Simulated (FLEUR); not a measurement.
**HRh: parallel and opposed starts**

Does HRh prefer parallel or opposed moments?

Main program and level: FLEUR MaX-R8.1; PBE; all-electron FLAPW, Dirac cores, scalar-relativistic bands.

### Step 1. The structure

The structure is cubic, space group Fm-3m (No. 225). The conventional cell has a = 4.025 Å, b = 4.025 Å, c = 4.025 Å, α = 90.00°, β = 90.00°, γ = 90.00°. Nearest to H lie 6 Rh at 2.01 Å. Rh has 6 H at 2.01 Å nearest. Farther neighbours are not listed.

Coordinates:

```xyz
2
Lattice="0.0000 2.0125 2.0125 2.0125 0.0000 2.0125 2.0125 2.0125 0.0000" Properties=species:S:1:pos:R:3 pbc="T T T"
H     2.0125    2.0125    2.0125
Rh    0.0000    0.0000    0.0000
```

The cell comes from a database of computed structures and need not be the stable phase.

### Step 2. Order 1, typed as ferro +

The parallel start comes first: it shows whether parallel moments hold.

inpgen writes inp.xml from crystal.txt; cutoffs, mixing, functional, smearing and local orbitals are then set in the file. The k list default-1 (kpts.xml, not shown) is a Γ-centred 12×12×12 mesh; where the ranks do not divide the number of points, some are split in two of half the weight.

inp.xml

```
<?xml version="1.0" encoding="UTF-8" standalone="no"?>
<fleurInput fleurInputVersion="0.39">
   <comment>
      HRh
   </comment>
   <calculationSetup>
      <cutoffs Kmax="4.02" Gmax="12.1" GmaxXC="12.1" numbands="0"/>
      <scfLoop itmax="90" minDistance="0.00002" maxIterBroyd="15" imix="Anderson" alpha="0.05" precondParam="0.0" spinf="2.0" sdNocoIR="T"/>
      <coreElectrons ctail="T" frcor="F" kcrel="0" coretail_lmax="0"/>
      <xcFunctional name="pbe" relativisticCorrections="F"/>
      <magnetism jspins="2"/>
      <soc l_soc="F" theta="0.0" phi="0.0" spav="F"/>
      <expertModes spex="0" secvar="F"/>
      <geometryOptimization l_f="F" forcealpha="1.0" forcemix="BFGS" epsdisp="0.00001" epsforce="0.00001"/>
      <ldaU l_linMix="F" mixParam="0.05" spinf="1.0"/>
   </calculationSetup>
   <cell>
      <bzIntegration valenceElectrons="16.0" mode="hist" fermiSmearingEnergy="0.00293995">
         <kPointListSelection listName="default-1"/>
         <xi:include xmlns:xi="http://www.w3.org/2001/XInclude" href="kpts.xml"> </xi:include>
      </bzIntegration>
      <xi:include xmlns:xi="http://www.w3.org/2001/XInclude" href="sym.xml"> </xi:include>
      <bulkLattice scale="1.0">
         <bravaisMatrix>
            <row-1>    0.0000000000000000     3.8030339181432549     3.8030339181432549</row-1>
            <row-2>    3.8030339181432549     0.0000000000000000     3.8030339181432549</row-2>
            <row-3>    3.8030339181432549     3.8030339181432549     0.0000000000000000</row-3>
         </bravaisMatrix>
      </bulkLattice>
   </cell>
   <atomSpecies>
      <species name="Hydrogen (H)" element="H" atomicNumber="1">
         <mtSphere radius="1.12" gridPoints="371" logIncrement="0.022"/>
         <atomicCutoffs lmax="6" lnonsphr="4"/>
         <electronConfig flipSpins="F">
            <coreConfig></coreConfig>
            <valenceConfig>(1s1/2)</valenceConfig>
            <stateOccupation state="(1s1/2)" spinUp="0.500000" spinDown="0.500000"/>
         </electronConfig>
         <energyParameters s="1" p="2" d="3" f="4"/>
      </species>
      <species name="Rhodium (R1.001" element="Rh" atomicNumber="45">
         <mtSphere radius="2.58" gridPoints="853" logIncrement="0.015"/>
         <atomicCutoffs lmax="10" lnonsphr="8"/>
         <electronConfig flipSpins="F">
            <coreConfig>(1s1/2) (2s1/2) (2p1/2) (2p3/2) (3s1/2) (3p1/2) (3p3/2) (4s1/2) (3d3/2) (3d5/2)</coreConfig>
            <valenceConfig>(4p1/2) (4p3/2) (5s1/2) (4d3/2) (4d5/2)</valenceConfig>
            <stateOccupation state="(5s1/2)" spinUp="0.5" spinDown="0.5"/>
            <stateOccupation state="(4d3/2)" spinUp="1.6" spinDown="1.6"/>
            <stateOccupation state="(4d5/2)" spinUp="2.9005" spinDown="1.8995"/>
         </electronConfig>
         <energyParameters s="5" p="5" d="4" f="4"/>
         <lo type="SCLO" l="1" n="4" eDeriv="0"/>
      </species>
   </atomSpecies>
   <atomGroups>
      <atomGroup species="Hydrogen (H)">
         <relPos label="                   1">1.000/2.000 1.000/2.000 1.000/2.000</relPos>
         <force calculate="T" relaxXYZ="TTT"/>
      </atomGroup>
      <atomGroup species="Rhodium (R1.001">
         <relPos label="                   2">.0000000000 .0000000000 .0000000000</relPos>
         <force calculate="T" relaxXYZ="TTT"/>
      </atomGroup>
   </atomGroups>
   <output dos="F" band="F" slice="F">
      <bandDOS minEnergy="-.5*Htr" maxEnergy="0.5*Htr" sigma="0.015" storeEVData="T"/>
      <plotting iplot="0" polar="F">
         <plot TwoD="T" vec1="  1.0  0.0  0.0" vec2="  0.0  1.0  0.0" vec3="  0.0  0.0  1.0" zero="  0.0  0.0  0.0" file="plot"/>
      </plotting>
      <moessbauerParams electricFieldGradient="F" isomerShift="F" coreHyperfine="F" valenceHyperfine="F"/>
   </output>
</fleurInput>
```

crystal.txt

```
HRh
&input film=F cartesian=F /
0.00000000000  2.01247888180  2.01247888180
2.01247888180  0.00000000000  2.01247888180
2.01247888180  2.01247888180  0.00000000000
1.8897261246
1.0 1.0 1.0

2
1 0.50000000000  0.50000000000  0.50000000000
45 0.00000000000  0.00000000000  0.00000000000 : 1.001

&kpt div1=12 div2=12 div3=12 gamma=T /
```

On the command line:

```
$ OMP_NUM_THREADS=1 inpgen -f crystal.txt > inpgen.log  # inp.xml is then edited as shown
$ OMP_NUM_THREADS=1 mpirun -n 4 fleur_MPI > fleur.log
```

The log of the run:

```text
Welcome to FLEUR        (www.flapw.de)
      MaX-Release 8.1          (www.max-centre.eu)

 ========== k-point set info ==========
 Selected k-point list: default-1
 k-point list type: mesh
 12 x 12 x 12
 Number of k points: 72

 ------------Calculation Setup---------------------------
 Number of MPI-tasks      :            4
 Number of PE/node        :            4
 Number of OMP-threads    :            1
 k-points in parallel     :            4
 pe's per k-point         :            1
 No of k-point loops      :           18
 Eigenvalue solver        :       lapack
 Number of basis functions:          135
 Approximate size of matrices (H+S) per k-point:         0.000 GB
 --------------------------------------------------------
Nuclear radius smaller than smallest radial mesh point for atom type 1 -- skipping its core isomer shift
 Iteration:     1   Distance:      15.16791236 me/bohr^3
Nuclear radius smaller than smallest radial mesh point for atom type 1 -- skipping its core isomer shift
 Iteration:     2   Distance:      12.96450666 me/bohr^3
Nuclear radius smaller than smallest radial mesh point for atom type 1 -- skipping its core isomer shift
 Iteration:     3   Distance:       3.93755330 me/bohr^3
Nuclear radius smaller than smallest radial mesh point for atom type 1 -- skipping its core isomer shift
 Iteration:     4   Distance:       2.95480384 me/bohr^3
Nuclear radius smaller than smallest radial mesh point for atom type 1 -- skipping its core isomer shift
 Iteration:     5   Distance:       2.09747020 me/bohr^3
Nuclear radius smaller than smallest radial mesh point for atom type 1 -- skipping its core isomer shift
 Iteration:     6   Distance:       1.67989656 me/bohr^3
Nuclear radius smaller than smallest radial mesh point for atom type 1 -- skipping its core isomer shift
 Iteration:     7   Distance:       1.56288759 me/bohr^3
Nuclear radius smaller than smallest radial mesh point for atom type 1 -- skipping its core isomer shift
 Iteration:     8   Distance:       1.04463690 me/bohr^3
Nuclear radius smaller than smallest radial mesh point for atom type 1 -- skipping its core isomer shift
 Iteration:     9   Distance:       0.97591041 me/bohr^3
Nuclear radius smaller than smallest radial mesh point for atom type 1 -- skipping its core isomer shift
 Iteration:    10   Distance:       0.46563083 me/bohr^3
Nuclear radius smaller than smallest radial mesh point for atom type 1 -- skipping its core isomer shift
 Iteration:    11   Distance:       0.47034136 me/bohr^3
Nuclear radius smaller than smallest radial mesh point for atom type 1 -- skipping its core isomer shift
 Iteration:    12   Distance:       0.19867428 me/bohr^3
Nuclear radius smaller than smallest radial mesh point for atom type 1 -- skipping its core isomer shift
 Iteration:    13   Distance:       0.20202280 me/bohr^3
Nuclear radius smaller than smallest radial mesh point for atom type 1 -- skipping its core isomer shift
 Iteration:    14   Distance:       0.19890026 me/bohr^3
Nuclear radius smaller than smallest radial mesh point for atom type 1 -- skipping its core isomer shift
 Iteration:    15   Distance:       0.01802226 me/bohr^3
Nuclear radius smaller than smallest radial mesh point for atom type 1 -- skipping its core isomer shift
 Iteration:    16   Distance:       0.01783372 me/bohr^3
Nuclear radius smaller than smallest radial mesh point for atom type 1 -- skipping its core isomer shift
 Iteration:    17   Distance:       0.01541084 me/bohr^3
Nuclear radius smaller than smallest radial mesh point for atom type 1 -- skipping its core isomer shift
 Iteration:    18   Distance:       0.01388975 me/bohr^3
Nuclear radius smaller than smallest radial mesh point for atom type 1 -- skipping its core isomer shift
 Iteration:    19   Distance:       0.00942294 me/bohr^3
Nuclear radius smaller than smallest radial mesh point for atom type 1 -- skipping its core isomer shift
 Iteration:    20   Distance:       0.00832192 me/bohr^3
Nuclear radius smaller than smallest radial mesh point for atom type 1 -- skipping its core isomer shift
 Iteration:    21   Distance:       0.00322985 me/bohr^3
Nuclear radius smaller than smallest radial mesh point for atom type 1 -- skipping its core isomer shift
 Iteration:    22   Distance:       0.00094290 me/bohr^3
Nuclear radius smaller than smallest radial mesh point for atom type 1 -- skipping its core isomer shift
 Iteration:    23   Distance:       0.00056260 me/bohr^3
Nuclear radius smaller than smallest radial mesh point for atom type 1 -- skipping its core isomer shift
 Iteration:    24   Distance:       0.00019954 me/bohr^3
Nuclear radius smaller than smallest radial mesh point for atom type 1 -- skipping its core isomer shift
 Iteration:    25   Distance:       0.00010284 me/bohr^3
Nuclear radius smaller than smallest radial mesh point for atom type 1 -- skipping its core isomer shift
 Iteration:    26   Distance:       0.00001018 me/bohr^3

 ********************************************************************
 Run finished successfully
 Stop message:
   all done
 ********************************************************************

--- out.xml (last complete iteration) ---
<iteration numberForCurrentRun="   26" overallNumber="   26">
         <energyParameters units="Htr">
            <atomicEP atomType="1" spin="1" branch="1s" branchLowest="-9.99" branchHighest="2.49" value="0.1446040792"/>
            <atomicEP atomType="1" spin="1" branch="2p" branchLowest="-9.99" branchHighest="7.24" value="0.4221138636"/>
            <atomicEP atomType="1" spin="1" branch="3d" branchLowest="-9.99" branchHighest="12.63" value="0.5995183775"/>
            <atomicEP atomType="1" spin="1" branch="4f" branchLowest="-9.99" branchHighest="18.96" value="0.7588415471"/>
            <atomicEP atomType="2" spin="1" branch="5s" branchLowest="-2.45" branchHighest="1.68" value="0.2865213445"/>
            <atomicEP atomType="2" spin="1" branch="5p" branchLowest="-1.25" branchHighest="2.31" value="0.4157666367"/>
            <atomicEP atomType="2" spin="1" branch="4d" branchLowest="-10.47" branchHighest="0.52" value="0.3376986647"/>
            <atomicEP atomType="2" spin="1" branch="4f" branchLowest="-9.99" branchHighest="2.29" value="0.7061948236"/>
            <loAtomicEP atomType="2" spin="1" branch="4p" branchLowest="-17.16" branchHighest="-1.25" value="-1.2771100608"/>
            <atomicEP atomType="1" spin="2" branch="1s" branchLowest="-9.99" branchHighest="2.49" value="0.1446041032"/>
            <atomicEP atomType="1" spin="2" branch="2p" branchLowest="-9.99" branchHighest="7.24" value="0.4221138858"/>
            <atomicEP atomType="1" spin="2" branch="3d" branchLowest="-9.99" branchHighest="12.63" value="0.5995183996"/>
            <atomicEP atomType="1" spin="2" branch="4f" branchLowest="-9.99" branchHighest="18.96" value="0.7588415692"/>
            <atomicEP atomType="2" spin="2" branch="5s" branchLowest="-2.45" branchHighest="1.68" value="0.2865212167"/>
            <atomicEP atomType="2" spin="2" branch="5p" branchLowest="-1.25" branchHighest="2.31" value="0.4157664965"/>
            <atomicEP atomType="2" spin="2" branch="4d" branchLowest="-10.47" branchHighest="0.52" value="0.3376985484"/>
            <atomicEP atomType="2" spin="2" branch="4f" branchLowest="-9.99" branchHighest="2.29" value="0.7061946740"/>
            <loAtomicEP atomType="2" spin="2" branch="4p" branchLowest="-17.16" branchHighest="-1.25" value="-1.2771101766"/>
         </energyParameters>
         <bandgap value="0.0005607809" units="eV"/>
         <sumValenceSingleParticleEnergies value="-4.6187838284" units="Htr"/>
         <FermiEnergy value="0.4325326678" units="Htr"/>
         <valenceDensity>
            <mtCharges spin="1">
               <mtCharge atomType="1" total="0.2556332" s="0.2333820" p="0.0201687" d="0.0018750" f="0.0001873"/>
               <mtCharge atomType="2" total="7.0916721" s="0.1775738" p="3.2088312" d="3.6594488" f="0.0357542"/>
            </mtCharges>
            <mtCharges spin="2">
               <mtCharge atomType="1" total="0.2556332" s="0.2333820" p="0.0201687" d="0.0018750" f="0.0001873"/>
               <mtCharge atomType="2" total="7.0916756" s="0.1775738" p="3.2088312" d="3.6594524" f="0.0357542"/>
            </mtCharges>
            <spinDependentCharge spin="1" total="7.9999983" interstitial="0.6526930" mtSpheres="7.3473053"/>
            <spinDependentCharge spin="2" total="8.0000017" interstitial="0.6526929" mtSpheres="7.3473088"/>
            <totalCharge value="16.0000000000"/>
         </valenceDensity>
         <coreStates atomType="     1" atomicNumber="  1" spin="1" kinEnergy="      0.0000000000" eigValSum="      0.0000000000" lostElectrons=" 0.000000">
         </coreStates>
         <coreStates atomType="     1" atomicNumber="  1" spin="2" kinEnergy="      0.0000000000" eigValSum="      0.0000000000" lostElectrons=" 0.000000">
         </coreStates>
         <coreStates atomType="     2" atomicNumber=" 45" spin="1" kinEnergy="   2433.3088846264" eigValSum="  -1423.7257053763" lostElectrons=" 0.000657">
            <state n="1" l="0" j="0.5" energy="-845.6372266865" weight="1.0000000000"/>
            <state n="2" l="0" j="0.5" energy="-122.0829433985" weight="1.0000000000"/>
            <state n="2" l="1" j="0.5" energy="-112.9879799401" weight="1.0000000000"/>
            <state n="2" l="1" j="1.5" energy="-107.6733177957" weight="2.0000000000"/>
            <state n="3" l="0" j="0.5" energy="-21.3471896838" weight="1.0000000000"/>
            <state n="3" l="1" j="0.5" energy="-17.7882108283" weight="1.0000000000"/>
            <state n="3" l="1" j="1.5" energy="-16.8738055882" weight="2.0000000000"/>
            <state n="4" l="0" j="0.5" energy="-2.4527220014" weight="1.0000000000"/>
            <state n="3" l="2" j="1.5" energy="-10.5752469814" weight="2.0000000000"/>
            <state n="3" l="2" j="2.5" energy="-10.3948973691" weight="3.0000000000"/>
         </coreStates>
         <coreStates atomType="     2" atomicNumber=" 45" spin="2" kinEnergy="   2433.3088843800" eigValSum="  -1423.7257057524" lostElectrons=" 0.000657">
            <state n="1" l="0" j="0.5" energy="-845.6372266862" weight="1.0000000000"/>
            <state n="2" l="0" j="0.5" energy="-122.0829434247" weight="1.0000000000"/>
            <state n="2" l="1" j="0.5" energy="-112.9879799588" weight="1.0000000000"/>
            <state n="2" l="1" j="1.5" energy="-107.6733178159" weight="2.0000000000"/>
            <state n="3" l="0" j="0.5" energy="-21.3471896971" weight="1.0000000000"/>
            <state n="3" l="1" j="0.5" energy="-17.7882108439" weight="1.0000000000"/>
            <state n="3" l="1" j="1.5" energy="-16.8738056032" weight="2.0000000000"/>
            <state n="4" l="0" j="0.5" energy="-2.4527221139" weight="1.0000000000"/>
            <state n="3" l="2" j="1.5" energy="-10.5752470053" weight="2.0000000000"/>
            <state n="3" l="2" j="2.5" energy="-10.3948973929" weight="3.0000000000"/>
         </coreStates>
         <allElectronCharges>
            <spinDependentCharge spin="1" total="22.9999983" interstitial="0.6532844" mtSpheres="22.3467139"/>
            <spinDependentCharge spin="2" total="23.0000017" interstitial="0.6532843" mtSpheres="22.3467174"/>
            <totalCharge value="45.9999999797"/>
         </allElectronCharges>
         <magneticMomentsInMTSpheres units="muBohr">
            <globalMagMoment atomType="1" vec="0.00000   0.00000   0.00000"/>
            <localMagMoment atomType="1" vec="0.00000   0.00000   0.00000"/>
            <globalMagMoment atomType="2" vec="0.00000   0.00000   0.00000"/>
            <localMagMoment atomType="2" vec="0.00000   0.00000   0.00000"/>
         </magneticMomentsInMTSpheres>
         <moessbauerParams unitsHFF="kG" unitsIS="e/bohr^3" unitsEFG="Htr/bohr^2">
         </moessbauerParams>
         <totalEnergy value="    -4785.8480348731" units="Htr">
            <sumOfEigenvalues value="    -2852.0701949571">
               <coreElectrons value="-2847.4514111288"/>
               <valenceElectrons value="-4.6187838284"/>
            </sumOfEigenvalues>
            <densityCoulombPotentialIntegral value="-7659.1697256086"/>
            <densityEffectivePotentialIntegral value="-7840.9156599389"/>
            <chargeDenXCDenIntegral value="-139.3558305959"/>
            <FockExchangeEnergyValence value="0.0000000000"/>
            <FockExchangeEnergyCore value="0.0000000000"/>
            <atomTypeDependentContributions atomType="1">
               <electronNucleiInteractionDifferentMTs value="0.4061570211"/>
               <MadelungTerm value="-0.3822847278"/>
            </atomTypeDependentContributions>
            <atomTypeDependentContributions atomType="2">
               <electronNucleiInteractionDifferentMTs value="5788.3930169933"/>
               <MadelungTerm value="-16.5713477126"/>
            </atomTypeDependentContributions>
            <tkbTimesEntropy value="0.0016675507"/>
            <freeEnergy value="-4785.8497024239"/>
            <extrapolationTo0K value="-4785.8488686485"/>
         </totalEnergy>
         <densityConvergence units="me/bohr^3">
            <chargeDensity spin="1" distance="0.0000054301"/>
            <chargeDensity spin="2" distance="0.0000066080"/>
            <overallChargeDensity distance="0.0000101825"/>
            <spinDensity distance="0.0000065285"/>
         </densityConvergence>
      </iteration>
```

Run time: 14 s. Hardware: 4 MPI ranks of Intel Xeon Platinum 8559C (Emerald Rapids), shared host; peak memory 0.24 GiB; 55 s of CPU time.

Numbers from this step:

```yaml
free_energy: -130229.6048 eV
program_s_band_gap_on_this_mesh_in_a_metal_only_a_level_spacing: 5.61e-4 eV
final_state: non-magnetic
```

After 26 cycles the seed has died away: no moment is left.

(Continued in part 2 of 3.)

[Logs and program files are shortened in this print: banners, set-up blocks, solver, clock and traceback lines can be left out without a mark of their own.]

[Logs are printed without paths, hosts, clocks, repeated set-up lines and the standing remarks that a program may print on its own settings, such as how far it seeks lower states.]

[Hosts, paths, dates, database ids (printed as entryN), source tags and the programs' standing remarks are cut or masked in the printed files.]

[Where a cell is said to come from a database of computed structures, the database is the Materials Project.]
